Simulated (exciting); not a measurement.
Two BSE runs for the Lu L₃ edge of LiLuO2, space group I4_1/amd. Run A: exciting, all-electron LAPW+lo, LDA, exchange and screened direct term (singlet BSE), 3×3×3 shifted k points, 42 conduction bands, |G+q| up to 3 bohr⁻¹ (2 in the exchange term), full RPA screening with nempty = 71, Lorentzian half width 2.34 eV. Run B has a fault in its input.

Energy from the Kohn–Sham onset, core level to the lowest empty state found on the meshes used; one zero for both, scaled to A's maximum:

```
E (eV)     A     B
 -11.5  0.06  0.16
 -11.0  0.07  0.19
 -10.5  0.07  0.21
 -10.0  0.08  0.25
  -9.5  0.09  0.29
  -9.0  0.10  0.35
  -8.5  0.11  0.41
  -8.0  0.12  0.50
  -7.5  0.13  0.61
  -7.0  0.15  0.74
  -6.5  0.17  0.90
  -6.0  0.20  1.06
  -5.5  0.23  1.18
  -5.0  0.27  1.24
  -4.5  0.32  1.24
  -4.0  0.39  1.20
  -3.5  0.47  1.17
  -3.0  0.57  1.15
  -2.5  0.68  1.12
  -2.0  0.80  1.06
  -1.5  0.90  0.97
  -1.0  0.97  0.86
  -0.5  0.99  0.75
   0.0  0.99  0.66
   0.5  0.98  0.58
   1.0  0.98  0.52
   1.5  0.99  0.46
   2.0  1.00  0.42
   2.5  1.00  0.38
   3.0  0.97  0.34
   3.5  0.92  0.32
   4.0  0.85  0.30
   4.5  0.77  0.28
   5.0  0.69  0.27
   5.5  0.63  0.26
   6.0  0.57  0.25
   6.5  0.52  0.24
   7.0  0.48  0.23
   7.5  0.44  0.22
   8.0  0.41  0.21
   8.5  0.38  0.20
   9.0  0.35  0.19
   9.5  0.33  0.18
  10.0  0.31  0.18
  10.5  0.29  0.18
  11.0  0.28  0.17
  11.5  0.27  0.17
  12.0  0.26  0.17
  12.5  0.25  0.17
  13.0  0.25  0.17
  13.5  0.25  0.17
  14.0  0.25  0.17
  14.5  0.25  0.18
  15.0  0.25  0.17
  15.5  0.24  0.17
  16.0  0.24  0.17
  16.5  0.24  0.17
  17.0  0.24  0.17
  17.5  0.24  0.17
  18.0  0.24  0.16
  18.5  0.24  0.16
  19.0  0.24  0.15
  19.5  0.23  0.15
  20.0  0.23  0.14
  20.5  0.22  0.13
  21.0  0.21  0.12
```

Q: What most likely went wrong in run B?

Far too few empty states in the screening (empty states in the screening from 71 to 3). Against run A the r.m.s. difference is 77 %. Moving the earlier curve by -5.0 eV leaves 16 %. The highest maximum lies at -4.8 eV (1.25), against 2.1 eV (1.00). The first bright state moves from -1.22 to -5.24 eV. Too few states underscreen, so the attraction is too strong. Other settings could leave a like mark; this is the change that was made.

Wall times in the study that this comes from, which may hold more runs than are used here (exciting, LDA, LAPW, LiLuO2, 8 atoms), all on 4 MPI ranks of Arm Neoverse N1, shared host:

| run | k-mesh | empty bands | runs | wall time |
| --- | --- | --- | --- | --- |
| SCF | 3×3×5 | – | 2 | 1.9 to 2.1 min each |
| core-level BSE | 3×3×3 | 42 | 1 | 45 min |
| core-level BSE, from stored matrix elements (altered settings) | 3×3×3 | 42 | 1 | 18 min |

Each time is that of one step. Some steps read the files of earlier runs, which need not all be listed here.

[Banner, clock and machine lines of the logs are left out without a mark of their own.]

[Logs are printed without paths, hosts, clocks, repeated set-up lines and the standing remarks that a program may print on its own settings, such as how far it seeks lower states.]

[Hosts, paths, dates, database ids (printed as entryN), source tags and the programs' standing remarks are cut or masked in the printed files.]
